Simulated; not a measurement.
# Hf_Sn (+1) in a 72-atom cell of SnO2 (P4_2/mnm), part 2 of 2

How does the lattice of SnO2 (P4_2/mnm) respond to Hf_Sn at charge +1, and which states lie at the filling edge? The model is a cell of 72 host atoms with 1 Sn taken out and 1 Hf put in.

Plane-wave PAW DFT, r2SCAN; relaxation and single points of a defect supercell at fixed charge in a uniform background.

So far: The starting structure; Relaxing the atoms, r2SCAN.

### 3. Single point on the relaxed structure

Level of this step: plane-wave PAW DFT, r2SCAN; single point of a charged defect supercell on the structure relaxed with r2SCAN; PAW set soft_1.

Defect states can disperse in a cell of this size, so the energy is taken again at a 2×2×2 shifted mesh, on the relaxed structure. This run also reports how far each state near the gap is spread, and the spin density at the nuclei.

The sampling is now a 2×2×2 shifted mesh.

The input, qp1_M1.point/input.yaml:

```yaml
crystal:
  checkpoint: "../qp1_M1.relax.run"
  host: checkpoint
total_charge: 1
basis:
  ecutwfc: 500
  xc_grid: 2
hamiltonian:
  xc: r2scan
  pseudopotentials: { kind: paw, paw: { folder: soft_1 } }
kpoints:
  mp_grid: { grid: [2, 2, 2], shift: [0.5, 0.5, 0.5] }
magnetization:
  spin_polarized: true
  initial_magnetization: 1
  spin_locking: { lock_magnetization: hard }
scf:
  occupations: { method: fermi_dirac, width: 0.01 }
  max_iter: 60
output:
  forces: true
  eigenvalues: true
  charged_corrections:
    epsilon: [4.6, 4.6, 4.91]
    static_epsilon: [13.48, 13.48, 10.42]
    defect_position: [0.5, 0.5, 0.666667]
  eigenstates: { localisation: true }
  populations: true
  efg: {}
checkpoint:
  read: "../qp1_M1.relax.run"
  write: "../qp1_M1.point.run"
  compress: false
  write_wavefunctions: false
  write_every: 100000
```

Command:

```console
> dft run input.yaml --threads 4 --pin off --max-ram 15073MiB --backend cpu --events-out ev --progress --plain --runs-dir out
```

Numbers of over 12 decimals in the logs are rounded to 6 here.

Output:

```text
[...]
crystal.checkpoint: the structure is that of <dir>, a `relax` run, at its step 4: its result, under r2scan at a charge of 1 e; 72 atoms read, 0 with a starting moment; crystal.structure_sha256 for this input is
Sn, Hf: output.efg is read without spin–orbit coupling, which moves field gradients at and beside such atoms by some per cent and up to a factor of two; PAW files take it under magnetization.noncollinear and magnetization.spin_orbit
[...]
Crystal: 72 atoms, lattice volume = 869.415 Å³
Basis set: ecut = 500 eV, 22119 PW (Γ), exchange–correlation on 144×144×144 points (8 copies of the dense FFT grid, shifted against one another)
Bands: 390, of which v1, the nominal top of the filled ones, is band 318 counted from 1 (317 counted from 0)
Symmetry: 1 space group operations
[...]
k-points: 4 of 8 (time reversal used)
[...]
Stability of the state it starts from, as read at its close in the collinear treatment: not read, because the mixer in use, unlike msr1, does not test its closes by its own steps (another_mixer); its run was given moments
Starting moments: Σ|m| = 1 μB on 72 of 72 sites; this step starts from the density that it was given
[...]
SCF iter   8: F=-181940.259469 eV  HF=-181940.259469 eV  |F-HF|=1.14e-8  |Δ(HF+E_count)|=   4.65e-8  Δρ=7.75e-7 (↑7.75e-7 ↓6.86e-7)  dr2=1.27e-8  dr2_τ=2.33e-10  dr2_m=2.02e-10  M=1.000 μB ∫|m|=1.198 μB  ethr=1.05e-11  ⟨swp⟩=3.0  Hψ=8224  notcnv=0
SCF 1 converged in 8 iterations: F = -181940.259469 eV  dr2 = 1.27e-8
[...]
this state was not tested for a lower state beside it, because the mixer in use, unlike msr1, does not test its closes by its own steps (another_mixer; see scf.mixing.algorithm and scf.lower_state_search)
SCF converged after 8 iterations
Magnetization: 1.0000 μB (318.0000 up, 317.0000 down)
Absolute magnetization: 1.1975 μB (∫|ρ↑−ρ↓|, with the PAW one-centre terms)
[...]
Per-site moments (μB) at R_I (Å): [(-0.000665637, 0.848502), (-0.000665497, 0.848731), (0.021373, 0.848502), [... 69 left out ...]
Free energy (F): -181940.259469 eV
[...]
Internal energy: -181940.259469 eV  (E = F + TS)
E sigma→0 (E₀):  -181940.259469 eV
Entropy (-TS):   -0.000000 eV (-0.000 meV/atom)
Fermi energy:    8.839482 (↑ 10.395581, ↓ 8.726216) eV
[...]
--- Forces (eV/Å), atoms counted from 1 ---
  atom   1  Sn    -0.00111185    -0.00226631     0.00419207
  atom   2  Sn    -0.00214159    -0.00017906     0.00554248
  [... 15 atoms left out ...]
  atom  18  O     -0.00266157    -0.00752322    -0.00094428
  [... 9 atoms left out ...]
  atom  28  O     -0.00037510     0.00815175     0.00433868
  [... 5 atoms left out ...]
  atom  34  O     -0.00606674    -0.00118595    -0.00543303
  atom  35  O      0.00532153     0.00528289     0.00219002
  [... 9 atoms left out ...]
  atom  45  O      0.00857509     0.00068041     0.00451409
  [... 5 atoms left out ...]
  atom  51  O     -0.00040101    -0.00681266    -0.00513526
  [... 4 atoms left out ...]
  atom  56  Sn     0.00570114     0.00483159     0.00615468
  [... 5 atoms left out ...]
  atom  62  Sn    -0.00336279    -0.00228969    -0.00565190
  [... 5 atoms left out ...]
  atom  68  Hf    -0.00136722     0.00096111    -0.00257178
  [... 2 atoms left out ...]
  atom  71  O      0.00466796     0.00381954     0.00072820
  [... 1 atom left out ...]
  max |Σ_I F_I| component: 9.44e-4 eV/Å
--- PAW observables at the nuclei: V_zz in 10²¹ V/m², potentials from the cell's mean, atoms counted from 1 ---
  [... 34 lines on atoms farther from the defect left out ...]
  atom  18  O  V_zz =    -6.713643   η = 0.7280   by run symmetry: allowed
            electrostatic potential = -627.137680 V   contact ρ = 2155.383399 e/Å³   contact ρ_s (e/Å³): all electrons +0.018646, valence +0.058623
  [... 18 lines on atoms farther from the defect left out ...]
  atom  28  O  V_zz =    +6.884118   η = 0.8487   by run symmetry: allowed
[...]
atom  34  O  V_zz =    +6.887561   η = 0.8480   by run symmetry: allowed
[...]
atom  35  O  V_zz =    -9.624461   η = 0.1278   by run symmetry: allowed
[...]
atom  45  O  V_zz =    +6.882749   η = 0.8493   by run symmetry: allowed
[...]
atom  51  O  V_zz =    +6.888261   η = 0.8478   by run symmetry: allowed
[...]
atom  56  Sn V_zz =    +4.481480   η = 0.6303   by run symmetry: allowed
[...]
atom  62  Sn V_zz =    +4.490134   η = 0.6274   by run symmetry: allowed
[...]
atom  68  Hf V_zz =   +20.068780   η = 0.5382   by run symmetry: allowed
[...]
atom  71  O  V_zz =    -6.710398   η = 0.7284   by run symmetry: allowed
[...]
F Makov-Payne    = n/a  (the rows are of the electrons' constant alone; dft place-levels tells what screens the charge)
[...]
--- Band table (eV; the first three rows and the last of 8) ---
[...]
[... further k-points left out ...]
--- Löwdin populations: 72 sites ---
  site symbol       q [e]    m [muB]
     0     Sn     12.1319    -0.0037
     1     Sn     12.1305    -0.0036
  [... 15 atoms left out ...]
    17      O      6.8020     0.0248
  [... 9 atoms left out ...]
    27      O      6.8053     0.0232
  [... 5 atoms left out ...]
    33      O      6.8052     0.0232
    34      O      6.8494     0.0231
  [... 9 atoms left out ...]
    44      O      6.8053     0.0231
  [... 5 atoms left out ...]
    50      O      6.8052     0.0231
  [... 4 atoms left out ...]
    55     Sn     12.1249    -0.0035
  [... 5 atoms left out ...]
    61     Sn     12.1249    -0.0035
  [... 5 atoms left out ...]
    67     Hf     24.4014    -0.0084
  [... 2 atoms left out ...]
    70      O      6.8020     0.0248
  [... 1 atom left out ...]
  spilling = 0.004828 (of n_electrons = 635.000000)
```

Run time: 7.8 min. Hardware: 4 threads of Arm Neoverse V1, shared host; peak memory 8.3 GiB.

The column dr2 measures how far the density is from self-consistency, as an energy; F and HF (Harris–Foulkes) agree once it is small.

Under r2SCAN at a 2×2×2 shifted mesh the largest force component on this structure is 0.02 eV/Å.

States next to the filling edge at the first k-point, on the run's own zero (eigenstates.tsv). The participation number counts the atoms that a state is spread over, of 72; bands count from 0.

| spin | band | energy (eV) | occupation | participation | largest share on | share |
| --- | --- | --- | --- | --- | --- | --- |
| down | 311 | 8.431 | 1.00 | 43.3 | O52 | 0.04 |
| down | 312 | 8.447 | 1.00 | 37.9 | O18 | 0.05 |
| down | 313 | 8.452 | 1.00 | 38.8 | O29 | 0.04 |
| down | 314 | 8.537 | 1.00 | 34.4 | O12 | 0.05 |
| down | 315 | 8.549 | 1.00 | 34.1 | O29 | 0.04 |
| down | 316 | 8.563 | 1.00 | 48.8 | O34 | 0.03 |
| down | 317 | 8.887 | 0.00 | 48.9 | O70 | 0.02 |
| down | 318 | 12.018 | 0.00 | 68.5 | Sn1 | 0.02 |
| down | 319 | 13.450 | 0.00 | 47.2 | Sn20 | 0.04 |
| down | 320 | 13.473 | 0.00 | 39.8 | Hf68 | 0.08 |
| down | 321 | 13.731 | 0.00 | 58.8 | Sn7 | 0.04 |
| up | 312 | 8.363 | 1.00 | 37.6 | O71 | 0.05 |
| up | 313 | 8.368 | 1.00 | 39.9 | O29 | 0.04 |
| up | 314 | 8.452 | 1.00 | 35.3 | O12 | 0.05 |
| up | 315 | 8.463 | 1.00 | 34.9 | O35 | 0.04 |
| up | 316 | 8.473 | 1.00 | 48.8 | O34 | 0.03 |
| up | 317 | 8.791 | 1.00 | 48.8 | O70 | 0.02 |
| up | 318 | 12.000 | 0.00 | 68.4 | Sn1 | 0.02 |
| up | 319 | 13.431 | 0.00 | 47.2 | Sn20 | 0.04 |
| up | 320 | 13.457 | 0.00 | 40.4 | Hf68 | 0.07 |
| up | 321 | 13.715 | 0.00 | 58.9 | Sn7 | 0.04 |
| up | 322 | 14.120 | 0.00 | 30.2 | Hf68 | 0.13 |

Under r2SCAN at the first k-point of a 2×2×2 shifted mesh, the highest filled state is spin up, spread over 49 of 72 atoms, and the lowest empty one, 0.10 eV above it, is spin down, spread over 49 of 72 atoms.

Valence electrons by atom (Löwdin), nearest atoms first, with the excess over far atoms of the same element, which can also hold differences between inequivalent host sites (the log counts sites from 0):

| atom | distance from the centre (Å) | electrons | excess |
| --- | --- | --- | --- |
| Hf68 | 0.00 | 24.401 | - |
| O18 | 2.07 | 6.802 | -0.048 |
| O34 | 2.08 | 6.805 | -0.045 |
| O71 | 2.08 | 6.802 | -0.048 |
| O51 | 2.08 | 6.805 | -0.045 |
| O28 | 2.08 | 6.805 | -0.045 |
| O45 | 2.09 | 6.805 | -0.045 |
| Sn56 | 3.20 | 12.125 | -0.006 |

The atoms' spheres hold 0.99 of the 1 μB, none over 0.03 μB.

Isotropic hyperfine couplings from the contact spin densities (Fermi contact term with core polarisation, no dipolar part), the largest:

| atom | isotope | distance from the centre (Å) | contact spin density (e/Å³) | A (MHz) |
| --- | --- | --- | --- | --- |
| Sn26 | 119Sn | 5.73 | -0.187 | 46.4 |
| Sn20 | 119Sn | 5.73 | -0.187 | 46.4 |
| Sn19 | 119Sn | 5.86 | -0.187 | 46.4 |
| Sn44 | 119Sn | 5.74 | -0.187 | 46.4 |
| Sn37 | 119Sn | 5.86 | -0.187 | 46.3 |
| Sn38 | 119Sn | 5.73 | -0.187 | 46.3 |
| Sn67 | 119Sn | 3.74 | -0.186 | 46.2 |
| Sn61 | 119Sn | 3.74 | -0.186 | 46.2 |
| Sn7 | 119Sn | 3.74 | -0.186 | 46.2 |
| Sn13 | 119Sn | 3.73 | -0.186 | 46.1 |

From the caveats of place-levels on the r2SCAN run of this state at a 2×2×2 shifted mesh, each cut to its opening words:

- charge +1 (1 μB): it parts from the run at its places by a charge that spreads by about 4.6 Å along one vector (1.7 Å or more is wide), by its potential at epsilon [4.6, 4.6, [...]
- charge +1 (1 μB): a band-filling correction moves a carrier to the host's band edge, which changes its energy by -0.237 eV
- charge +1 (1 μB): flagged: stability check not made

### 4. Results

```
charge                                                                 : +1
total moment                                                           : 1.00 μB, locked in the input
energy gained in the first finished relaxation of this state as set up : 1.97 eV, from the randomly displaced start
largest displacement from the ideal sites                              : 0.02 Å
neighbours of Hf68                                                     : O 2.08, O 2.08, O 2.08, O 2.08, O 2.08, O 2.08 Å
move of Hf68 off its site                                              : 0.00 Å
highest filled state at the first k-point                              : spin up, spread over 49 of 72 atoms
lowest empty state at the first k-point                                : 0.10 eV above it, spin down, spread over 49 of 72 atoms
```

In words: At charge +1 the cell relaxes by 1.97 eV from its start (a figure that depends in part on that start) in its first finished relaxation; after the last one (r2SCAN) atoms stand up to 0.02 Å from the ideal sites; at the first k-point the highest filled state is spread over 49 of 72 atoms and the lowest empty one lies 0.10 eV above it. place-levels (r2SCAN) holds charge +1 at 1 μB, and puts (+1/0) at 0.00 eV (with band filling) above the valence top, with a gap of 1.80 eV. The energy fell by 1.971 eV from the randomly displaced start; against the sites as typed, O71 ends farthest off, by 0.02 Å, once the mean shift is taken out. Against a neutral run at the same places, place-levels reads the difference in charge as wide (4.64 Å where it is widest against the cell, wide from 1.66 Å); the carrier so read can be that of either run. Under r2SCAN at a 2×2×2 shifted mesh, the place-levels run that reads this state adds a band-filling term of -0.24 eV, which it does where it finds carriers beyond a band edge of the host. Under r2SCAN the spin or a carrier reads as spread out; as far as it is, those hyperfine couplings shrink as the cell grows and aren't those of a centre alone. Keep in mind: r2SCAN makes the gap too small and tends to spread out bound carriers; spin–orbit coupling, which can matter with heavy atoms, is left out.

[Logs are printed without paths, hosts, clocks, repeated set-up lines and the standing remarks that a program may print on its own settings, such as how far it seeks lower states.]

[Hosts, paths, dates, database ids (printed as entryN), source tags and the programs' standing remarks are cut or masked in the printed files.]

[A defect's name tells the site on which it was built; relaxed atoms can leave that site.]

[For some hosts the program warned that the k-mesh of the response run may be too coarse for force constants and the static dielectric constant; such warnings are not shown here.]
